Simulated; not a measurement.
## NdCoAsO: which magnetic order is lowest

A self-consistent run ends on one state, which hangs on the start. Several orders of NdCoAsO are therefore started and their energies compared.

Calculated with an electronic-structure code; PBE with U = 6 eV on Nd f; plane-wave spin-polarised DFT, collinear, default PAW files, self-consistent single point.

Experimental background.

For NdCoAsO, tetragonal ZrCuSiAs-type (1111) (polycrystalline, solid state synthesis, 1.7 K), “Superconductivity in NdFe1-xCoxAsO (0.05 < x < 0.20) and rare-earth magnetic ordering in NdCoAsO” (2010, arxiv:1001.2713) gives, by neutron powder diffraction, Rietveld: moment (ordered Co moment in AF state, in basal plane) 0.26 ± 0.06 μB [large uncertainty; refined together with the much larger Nd moment]; moment (ordered Nd moment in AF state, in basal plane) 1.39 ± 0.04 μB.

This is a report of a sequence of runs, with most program output left out.

In doubt: a part-filled 4f shell, where there is one, can sit in one of many states, so energies may not be the lowest and differences between runs may mislead; warnings of the run leave room for a lower electronic state (step 3), so energies may not be the lowest and differences between runs may mislead.

## 1. Starting point

Symmetry: P4/nmm, No. 129, tetragonal system. Conventional cell: a = 4.066 Å, b = 4.066 Å, c = 8.066 Å, α = 90.00°, β = 90.00°, γ = 90.00°. Nearest to Nd lie 4 O at 2.35 Å. Co has 4 As at 2.31 Å nearest. Nearest to As lie 4 Co at 2.31 Å. Nearest to O lie 4 Nd at 2.35 Å. Farther neighbours and most contacts between anions are not listed.

## 2. Order 1, typed as ferro ++++

The first start has every moment pointing the same way.

Input file input.yaml:

```yaml
crystal:
  lattice:
    - [4.065666, 0.0, 0.0]
    - [0.0, 4.065666, 0.0]
    - [0.0, 0.0, 8.066284]
  atoms:
    - { symbol: Nd, position: [0.0, 0.5, 0.854767], spin: 3.0 }
    - { symbol: Nd, position: [0.5, 0.0, 0.145233], spin: 3.0 }
    - { symbol: Co, position: [0.5, 0.5, 0.5], spin: 2.0 }
    - { symbol: Co, position: [0.0, 0.0, 0.5], spin: 2.0 }
    - { symbol: As, position: [0.0, 0.5, 0.364] }
    - { symbol: As, position: [0.5, 0.0, 0.636] }
    - { symbol: O, position: [0.5, 0.5, 0.0] }
    - { symbol: O, position: [0.0, 0.0, 0.0] }
magnetization:
  spin_polarized: true
kpoints:
  mp_grid: { grid: [8, 8, 4] }
hamiltonian:
  xc: pbe
  hubbard: { sites: [{ species: Nd, l: f, u_eff: 6.0 }] }
scf:
  occupations: { method: fermi_dirac, width: 0.1 }
checkpoint:
  write: ground.run
  compress: false
  write_wavefunctions: false
  write_every: 100000
```

Started as:

```bash
> dft run input.yaml --threads 4 --pin off --max-ram 8192MiB --backend cpu --events-out ev --progress --plain --runs-dir out
```

Wall time 95 s (4 threads of Arm Neoverse V2, shared host); peak memory 1.7 GiB; 6.1 min of CPU time.

Site moment by atom:

```csv
atom,site moment (μB)
Nd1,2.88
Nd2,2.88
Co3,0.53
Co4,0.53
As5,-0.01
As6,-0.01
O7,-0.03
O8,-0.03
```

The run ends ferromagnetic, with moments up to 2.88 μB.

## 3. Order 2, typed as antiferro +−+−

Now an order with opposed moments, at the same cutoff and smearing.

The shells start from the occupation matrices of the lowest run so far, in the hope that the orders share one orbital state.

Input file input.yaml:

```yaml
crystal:
  lattice:
    - [4.065666, 0.0, 0.0]
    - [0.0, 4.065666, 0.0]
    - [0.0, 0.0, 8.066284]
  atoms:
    - { symbol: Nd, position: [0.0, 0.5, 0.854767], spin: 3.0 }
    - { symbol: Nd, position: [0.5, 0.0, 0.145233], spin: -3.0 }
    - { symbol: Co, position: [0.5, 0.5, 0.5], spin: 2.0 }
    - { symbol: Co, position: [0.0, 0.0, 0.5], spin: -2.0 }
    - { symbol: As, position: [0.0, 0.5, 0.364] }
    - { symbol: As, position: [0.5, 0.0, 0.636] }
    - { symbol: O, position: [0.5, 0.5, 0.0] }
    - { symbol: O, position: [0.0, 0.0, 0.0] }
magnetization:
  spin_polarized: true
kpoints:
  mp_grid: { grid: [8, 8, 4] }
hamiltonian:
  xc: pbe
  hubbard:
    occupation_matrices:
      a0_more:
        matrix:
          - [0.2891, 0.0, 0.0, 0.0, 0.4403, 0.0, 0.0]
          - [0.0, 0.5593, 0.4258, 0.0, 0.0, -0.2077, -0.1174]
          - [0.0, 0.4258, 0.5593, 0.0, 0.0, 0.1174, 0.2077]
          - [0.0, 0.0, 0.0, 0.0287, 0.0, 0.0, 0.0]
          - [0.4403, 0.0, 0.0, 0.0, 0.7173, 0.0, 0.0]
          - [0.0, -0.2077, 0.1174, 0.0, 0.0, 0.4471, 0.423]
          - [0.0, -0.1174, 0.2077, 0.0, 0.0, 0.423, 0.4471]
      a0_less:
        matrix:
          - [0.0098, 0.0, 0.0, 0.0, -0.0005, 0.0, 0.0]
          - [0.0, 0.0082, -0.0004, 0.0, 0.0, -0.0011, 0.0002]
          - [0.0, -0.0004, 0.0082, 0.0, 0.0, -0.0002, 0.0011]
          - [0.0, 0.0, 0.0, 0.0215, 0.0, 0.0, 0.0]
          - [-0.0005, 0.0, 0.0, 0.0, 0.0098, 0.0, 0.0]
          - [0.0, -0.0011, -0.0002, 0.0, 0.0, 0.0118, -0.0006]
          - [0.0, 0.0002, 0.0011, 0.0, 0.0, -0.0006, 0.0118]
      a1_more:
        matrix:
          - [0.2891, 0.0, 0.0, 0.0, 0.4403, 0.0, 0.0]
          - [0.0, 0.5593, 0.4258, 0.0, 0.0, -0.2077, -0.1174]
          - [0.0, 0.4258, 0.5593, 0.0, 0.0, 0.1174, 0.2077]
          - [0.0, 0.0, 0.0, 0.0287, 0.0, 0.0, 0.0]
          - [0.4403, 0.0, 0.0, 0.0, 0.7173, 0.0, 0.0]
          - [0.0, -0.2077, 0.1174, 0.0, 0.0, 0.4471, 0.423]
          - [0.0, -0.1174, 0.2077, 0.0, 0.0, 0.423, 0.4471]
      a1_less:
        matrix:
          - [0.0098, 0.0, 0.0, 0.0, -0.0005, 0.0, 0.0]
          - [0.0, 0.0082, -0.0004, 0.0, 0.0, -0.0011, 0.0002]
          - [0.0, -0.0004, 0.0082, 0.0, 0.0, -0.0002, 0.0011]
          - [0.0, 0.0, 0.0, 0.0215, 0.0, 0.0, 0.0]
          - [-0.0005, 0.0, 0.0, 0.0, 0.0098, 0.0, 0.0]
          - [0.0, -0.0011, -0.0002, 0.0, 0.0, 0.0118, -0.0006]
          - [0.0, 0.0002, 0.0011, 0.0, 0.0, -0.0006, 0.0118]
    sites:
      - { site: 0, l: f, u_eff: 6.0, starting_ns: [{ spin: up, occupation_matrix: a0_more }, { spin: down, occupation_matrix: a0_less }] }
      - { site: 1, l: f, u_eff: 6.0, starting_ns: [{ spin: up, occupation_matrix: a1_less }, { spin: down, occupation_matrix: a1_more }] }
scf:
  occupations: { method: fermi_dirac, width: 0.1 }
  lower_state_search: "off"
checkpoint:
  write: ground.run
  compress: false
  write_wavefunctions: false
  write_every: 100000
```

It took 2 min on 4 threads; peak memory 1.8 GiB; 7.8 min of CPU time.

Site moment by atom:

```csv
atom,site moment (μB)
Nd1,2.88
Nd2,-2.88
Co3,0.00
Co4,0.00
As5,0.00
As6,0.00
O7,0.00
O8,0.00
```

The run ends antiferromagnetic, with moments up to 2.88 μB; some typed moments fell under 0.15 μB, 4.34 meV an atom above the first run in free energy.

## 4. Order 3, typed as antiferro q=(0,0,1/2) +−−++−−+

Wavevectors q are in fractions of the reciprocal vectors of the first cell as typed.

To compare like with like, the orbital state of the lowest run so far is carried over.

This order needs a doubled cell of 16 atoms.

input.yaml: that of step 3 with these lines changed.

```diff
@@ -4,12 +4,20 @@
     - [0.0, 4.065666, 0.0]
-    - [0.0, 0.0, 8.066284]
+    - [0.0, 0.0, 16.132568]
   atoms:
-    - { symbol: Nd, position: [0.0, 0.5, 0.854767], spin: 3.0 }
-    - { symbol: Nd, position: [0.5, 0.0, 0.145233], spin: -3.0 }
-    - { symbol: Co, position: [0.5, 0.5, 0.5], spin: 2.0 }
-    - { symbol: Co, position: [0.0, 0.0, 0.5], spin: -2.0 }
-    - { symbol: As, position: [0.0, 0.5, 0.364] }
-    - { symbol: As, position: [0.5, 0.0, 0.636] }
+    - { symbol: Nd, position: [0.0, 0.5, 0.4273835], spin: 3.0 }
+    - { symbol: Nd, position: [0.0, 0.5, 0.9273835], spin: -3.0 }
+    - { symbol: Nd, position: [0.5, 0.0, 0.0726165], spin: -3.0 }
+    - { symbol: Nd, position: [0.5, 0.0, 0.5726165], spin: 3.0 }
+    - { symbol: Co, position: [0.5, 0.5, 0.25], spin: 2.0 }
+    - { symbol: Co, position: [0.5, 0.5, 0.75], spin: -2.0 }
+    - { symbol: Co, position: [0.0, 0.0, 0.25], spin: -2.0 }
+    - { symbol: Co, position: [0.0, 0.0, 0.75], spin: 2.0 }
+    - { symbol: As, position: [0.0, 0.5, 0.182] }
+    - { symbol: As, position: [0.0, 0.5, 0.682] }
+    - { symbol: As, position: [0.5, 0.0, 0.318] }
+    - { symbol: As, position: [0.5, 0.0, 0.818] }
     - { symbol: O, position: [0.5, 0.5, 0.0] }
+    - { symbol: O, position: [0.5, 0.5, 0.5] }
     - { symbol: O, position: [0.0, 0.0, 0.0] }
+    - { symbol: O, position: [0.0, 0.0, 0.5] }
 magnetization:
@@ -17,3 +25,3 @@
 kpoints:
-  mp_grid: { grid: [8, 8, 4] }
+  mp_grid: { grid: [8, 8, 2] }
 hamiltonian:
@@ -60,3 +68,5 @@
       - { site: 0, l: f, u_eff: 6.0, starting_ns: [{ spin: up, occupation_matrix: a0_more }, { spin: down, occupation_matrix: a0_less }] }
-      - { site: 1, l: f, u_eff: 6.0, starting_ns: [{ spin: up, occupation_matrix: a1_less }, { spin: down, occupation_matrix: a1_more }] }
+      - { site: 1, l: f, u_eff: 6.0, starting_ns: [{ spin: up, occupation_matrix: a0_less }, { spin: down, occupation_matrix: a0_more }] }
+      - { site: 2, l: f, u_eff: 6.0, starting_ns: [{ spin: up, occupation_matrix: a1_less }, { spin: down, occupation_matrix: a1_more }] }
+      - { site: 3, l: f, u_eff: 6.0, starting_ns: [{ spin: up, occupation_matrix: a1_more }, { spin: down, occupation_matrix: a1_less }] }
 scf:
```

It took 90 s on 4 threads; peak memory 4 GiB.

Site moment by atom:

```csv
atom,site moment (μB)
Nd1,2.88
Nd2,-2.88
Nd3,-2.88
Nd4,2.88
Co5,0.00
Co6,0.00
Co7,0.00
Co8,0.00
As9,0.00
As10,0.00
As11,0.00
As12,0.00
O13,0.03
O14,-0.03
O15,0.03
O16,-0.03
```

The run ends antiferromagnetic, with moments up to 2.88 μB; some typed moments fell under 0.15 μB, 4.41 meV an atom above the first run in free energy.

## 5. Order 4, typed as antiferro q=(0,1/2,1/2) +−+−+−+−

To compare like with like, the orbital state of the lowest run so far is carried over.

The cell is doubled to 16 atoms to hold this order.

This run holds the same structure in another cell (b 4.066 → 8.131 Å, c 16.133 → 9.033 Å, α 90.0 → 63.3°).

input.yaml: that of step 4 with these lines changed.

```diff
@@ -3,21 +3,21 @@
     - [4.065666, 0.0, 0.0]
-    - [0.0, 4.065666, 0.0]
-    - [0.0, 0.0, 16.132568]
+    - [0.0, 8.131332, 0.0]
+    - [0.0, 4.065666, 8.066284]
   atoms:
-    - { symbol: Nd, position: [0.0, 0.5, 0.4273835], spin: 3.0 }
-    - { symbol: Nd, position: [0.0, 0.5, 0.9273835], spin: -3.0 }
-    - { symbol: Nd, position: [0.5, 0.0, 0.0726165], spin: -3.0 }
-    - { symbol: Nd, position: [0.5, 0.0, 0.5726165], spin: 3.0 }
-    - { symbol: Co, position: [0.5, 0.5, 0.25], spin: 2.0 }
-    - { symbol: Co, position: [0.5, 0.5, 0.75], spin: -2.0 }
-    - { symbol: Co, position: [0.0, 0.0, 0.25], spin: -2.0 }
-    - { symbol: Co, position: [0.0, 0.0, 0.75], spin: 2.0 }
[... 19 atom lines left out ...]
+    - { symbol: O, position: [0.5, 0.75, 0.0] }
     - { symbol: O, position: [0.0, 0.0, 0.0] }
-    - { symbol: O, position: [0.0, 0.0, 0.5] }
+    - { symbol: O, position: [0.0, 0.5, 0.0] }
 magnetization:
@@ -25,3 +25,3 @@
 kpoints:
-  mp_grid: { grid: [8, 8, 2] }
+  mp_grid: { grid: [8, 5, 4] }
 hamiltonian:
@@ -69,4 +69,4 @@
       - { site: 1, l: f, u_eff: 6.0, starting_ns: [{ spin: up, occupation_matrix: a0_less }, { spin: down, occupation_matrix: a0_more }] }
-      - { site: 2, l: f, u_eff: 6.0, starting_ns: [{ spin: up, occupation_matrix: a1_less }, { spin: down, occupation_matrix: a1_more }] }
-      - { site: 3, l: f, u_eff: 6.0, starting_ns: [{ spin: up, occupation_matrix: a1_more }, { spin: down, occupation_matrix: a1_less }] }
+      - { site: 2, l: f, u_eff: 6.0, starting_ns: [{ spin: up, occupation_matrix: a1_more }, { spin: down, occupation_matrix: a1_less }] }
+      - { site: 3, l: f, u_eff: 6.0, starting_ns: [{ spin: up, occupation_matrix: a1_less }, { spin: down, occupation_matrix: a1_more }] }
 scf:
```

Run time: 4.2 min. Hardware: 4 threads; peak memory 4.6 GiB.

Residual by cycle:

cycle, log10 residual and a bar from the least value:
```
        1        1.7 ##############################
        5       -0.3 ########################
       10       -2.4 #################
       14       -1.7 ###################
       18       -4.8 #########
       22       -5.0 ########
       27       -6.2 ####
       31       -6.2 ####
       35       -7.3 
       39       -7.1 #
       44       -5.3 #######
       48       -6.2 ####
```

The run was cut off at its time limit.

After 48 cycles the residual stands at 7.1e-7.

The program's message: “Error: SIGTERM received: cancelled by the caller after 48 completed SCF iterations”

## 6. Order 5, typed as antiferro q=(1/2,1/2,0) +−+−+−+−

A self-consistent run from these starting moments shows which magnetic state they lead to.

The shells start from the occupation matrices of the lowest run so far, in the hope that the orders share one orbital state.

The cell is doubled to 16 atoms to hold this order.

This run holds the same structure in another cell (a 4.066 → 8.131 Å, b 4.066 → 5.750 Å, c 16.133 → 8.066 Å, γ 90.0 → 45.0°).

input.yaml, the sections that differ from step 5:

```yaml
crystal:
  lattice:
    - [8.131332, 0.0, 0.0]
    - [4.065666, 4.065666, 0.0]
    - [0.0, 0.0, 8.066284]
  atoms:
    - { symbol: Nd, position: [0.75, 0.5, 0.854767], spin: 3.0 }
    - { symbol: Nd, position: [0.25, 0.5, 0.854767], spin: -3.0 }
    - { symbol: Nd, position: [0.25, 0.0, 0.145233], spin: 3.0 }
    - { symbol: Nd, position: [0.75, 0.0, 0.145233], spin: -3.0 }
    - { symbol: Co, position: [0.0, 0.5, 0.5], spin: 2.0 }
    - { symbol: Co, position: [0.5, 0.5, 0.5], spin: -2.0 }
    - { symbol: Co, position: [0.0, 0.0, 0.5], spin: 2.0 }
    - { symbol: Co, position: [0.5, 0.0, 0.5], spin: -2.0 }
    - { symbol: As, position: [0.75, 0.5, 0.364] }
    - { symbol: As, position: [0.25, 0.5, 0.364] }
    - { symbol: As, position: [0.25, 0.0, 0.636] }
    - { symbol: As, position: [0.75, 0.0, 0.636] }
    - { symbol: O, position: [0.0, 0.5, 0.0] }
    - { symbol: O, position: [0.5, 0.5, 0.0] }
    - { symbol: O, position: [0.0, 0.0, 0.0] }
    - { symbol: O, position: [0.5, 0.0, 0.0] }
kpoints:
  mp_grid: { grid: [4, 8, 4] }
# magnetization, hamiltonian, scf, checkpoint: as in step 5
```

Elapsed: 55 s, on 4 threads; peak memory 3 GiB; 3.6 min of CPU time.

The run ends antiferromagnetic, with moments up to 2.88 μB, 3.76 meV an atom above the first run in free energy.

## 7. Run 6 (antiferro q=(0,0,1/2) +−+−+−+−)

The density is converged from the given moments; the state reached depends on that start.

The shells start from the occupation matrices of the lowest run so far, in the hope that the orders share one orbital state.

This order needs a doubled cell of 16 atoms.

input.yaml, the sections that differ from step 6:

```yaml
crystal:
  lattice:
    - [4.065666, 0.0, 0.0]
    - [0.0, 4.065666, 0.0]
    - [0.0, 0.0, 16.132568]
  atoms:
    - { symbol: Nd, position: [0.0, 0.5, 0.4273835], spin: 3.0 }
    - { symbol: Nd, position: [0.0, 0.5, 0.9273835], spin: -3.0 }
    - { symbol: Nd, position: [0.5, 0.0, 0.0726165], spin: 3.0 }
    - { symbol: Nd, position: [0.5, 0.0, 0.5726165], spin: -3.0 }
    - { symbol: Co, position: [0.5, 0.5, 0.25], spin: 2.0 }
    - { symbol: Co, position: [0.5, 0.5, 0.75], spin: -2.0 }
    - { symbol: Co, position: [0.0, 0.0, 0.25], spin: 2.0 }
    - { symbol: Co, position: [0.0, 0.0, 0.75], spin: -2.0 }
    - { symbol: As, position: [0.0, 0.5, 0.182] }
    - { symbol: As, position: [0.0, 0.5, 0.682] }
    - { symbol: As, position: [0.5, 0.0, 0.318] }
    - { symbol: As, position: [0.5, 0.0, 0.818] }
    - { symbol: O, position: [0.5, 0.5, 0.0] }
    - { symbol: O, position: [0.5, 0.5, 0.5] }
    - { symbol: O, position: [0.0, 0.0, 0.0] }
    - { symbol: O, position: [0.0, 0.0, 0.5] }
kpoints:
  mp_grid: { grid: [8, 8, 2] }
# magnetization, hamiltonian, scf, checkpoint: as in step 6
```

Run time: 51 s. Hardware: 4 threads; peak memory 2.9 GiB.

The run ends antiferromagnetic, with moments up to 2.88 μB, 0.0687 meV an atom below the first run in free energy.

## 8. Run 7 (ferro ++++)

The same order again, its shells started from the orbital state of the lowest run.

Input file input.yaml:

```yaml
crystal:
  lattice:
    - [4.065666, 0.0, 0.0]
    - [0.0, 4.065666, 0.0]
    - [0.0, 0.0, 8.066284]
  atoms:
    - { symbol: Nd, position: [0.0, 0.5, 0.854767], spin: 3.0 }
    - { symbol: Nd, position: [0.5, 0.0, 0.145233], spin: 3.0 }
    - { symbol: Co, position: [0.5, 0.5, 0.5], spin: 2.0 }
    - { symbol: Co, position: [0.0, 0.0, 0.5], spin: 2.0 }
    - { symbol: As, position: [0.0, 0.5, 0.364] }
    - { symbol: As, position: [0.5, 0.0, 0.636] }
    - { symbol: O, position: [0.5, 0.5, 0.0] }
    - { symbol: O, position: [0.0, 0.0, 0.0] }
magnetization:
  spin_polarized: true
kpoints:
  mp_grid: { grid: [8, 8, 4] }
hamiltonian:
  xc: pbe
  hubbard:
    occupation_matrices:
      a0_more:
        matrix:
          - [0.2892, 0.0, 0.0, 0.0, 0.4404, 0.0, 0.0]
          - [0.0, 0.5592, 0.4259, 0.0, 0.0, -0.2075, -0.1174]
          - [0.0, 0.4259, 0.5592, 0.0, 0.0, 0.1174, 0.2075]
          - [0.0, 0.0, 0.0, 0.0285, 0.0, 0.0, 0.0]
          - [0.4404, 0.0, 0.0, 0.0, 0.7171, 0.0, 0.0]
          - [0.0, -0.2075, 0.1174, 0.0, 0.0, 0.4471, 0.4232]
          - [0.0, -0.1174, 0.2075, 0.0, 0.0, 0.4232, 0.4471]
      a0_less:
        matrix:
          - [0.0099, 0.0, 0.0, 0.0, -0.0005, 0.0, 0.0]
          - [0.0, 0.0083, -0.0004, 0.0, 0.0, -0.0011, 0.0001]
          - [0.0, -0.0004, 0.0083, 0.0, 0.0, -0.0001, 0.0011]
          - [0.0, 0.0, 0.0, 0.0216, 0.0, 0.0, 0.0]
          - [-0.0005, 0.0, 0.0, 0.0, 0.0098, 0.0, 0.0]
          - [0.0, -0.0011, -0.0001, 0.0, 0.0, 0.012, -0.0006]
          - [0.0, 0.0001, 0.0011, 0.0, 0.0, -0.0006, 0.012]
      a1_more:
        matrix:
          - [0.2892, 0.0, 0.0, 0.0, 0.4404, 0.0, 0.0]
          - [0.0, 0.5592, 0.4259, 0.0, 0.0, -0.2075, -0.1174]
          - [0.0, 0.4259, 0.5592, 0.0, 0.0, 0.1174, 0.2075]
          - [0.0, 0.0, 0.0, 0.0285, 0.0, 0.0, 0.0]
          - [0.4404, 0.0, 0.0, 0.0, 0.7171, 0.0, 0.0]
          - [0.0, -0.2075, 0.1174, 0.0, 0.0, 0.4471, 0.4232]
          - [0.0, -0.1174, 0.2075, 0.0, 0.0, 0.4232, 0.4471]
      a1_less:
        matrix:
          - [0.0099, 0.0, 0.0, 0.0, -0.0005, 0.0, 0.0]
          - [0.0, 0.0083, -0.0004, 0.0, 0.0, -0.0011, 0.0001]
          - [0.0, -0.0004, 0.0083, 0.0, 0.0, -0.0001, 0.0011]
          - [0.0, 0.0, 0.0, 0.0216, 0.0, 0.0, 0.0]
          - [-0.0005, 0.0, 0.0, 0.0, 0.0098, 0.0, 0.0]
          - [0.0, -0.0011, -0.0001, 0.0, 0.0, 0.012, -0.0006]
          - [0.0, 0.0001, 0.0011, 0.0, 0.0, -0.0006, 0.012]
    sites:
      - { site: 0, l: f, u_eff: 6.0, starting_ns: [{ spin: up, occupation_matrix: a0_more }, { spin: down, occupation_matrix: a0_less }] }
      - { site: 1, l: f, u_eff: 6.0, starting_ns: [{ spin: up, occupation_matrix: a1_more }, { spin: down, occupation_matrix: a1_less }] }
scf:
  occupations: { method: fermi_dirac, width: 0.1 }
  lower_state_search: "off"
checkpoint:
  write: ground.run
  compress: false
  write_wavefunctions: false
  write_every: 100000
```

Wall time 33 s (4 threads); peak memory 1.3 GiB; 2.1 min of CPU time.

The run ends ferromagnetic, with moments up to 2.88 μB.

It ends on the same state as the earlier run of this order.

(Part 1 of 2 ends here.)

[Logs and program files are shortened in this print: banners, set-up blocks, solver, clock and traceback lines can be left out without a mark of their own.]

[Logs are printed without paths, hosts, clocks, repeated set-up lines and the standing remarks that a program may print on its own settings, such as how far it seeks lower states.]

[Hosts, paths, dates, database ids (printed as entryN), source tags and the programs' standing remarks are cut or masked in the printed files.]

[Where a cell is said to come from a database of computed structures, the database is the Materials Project.]
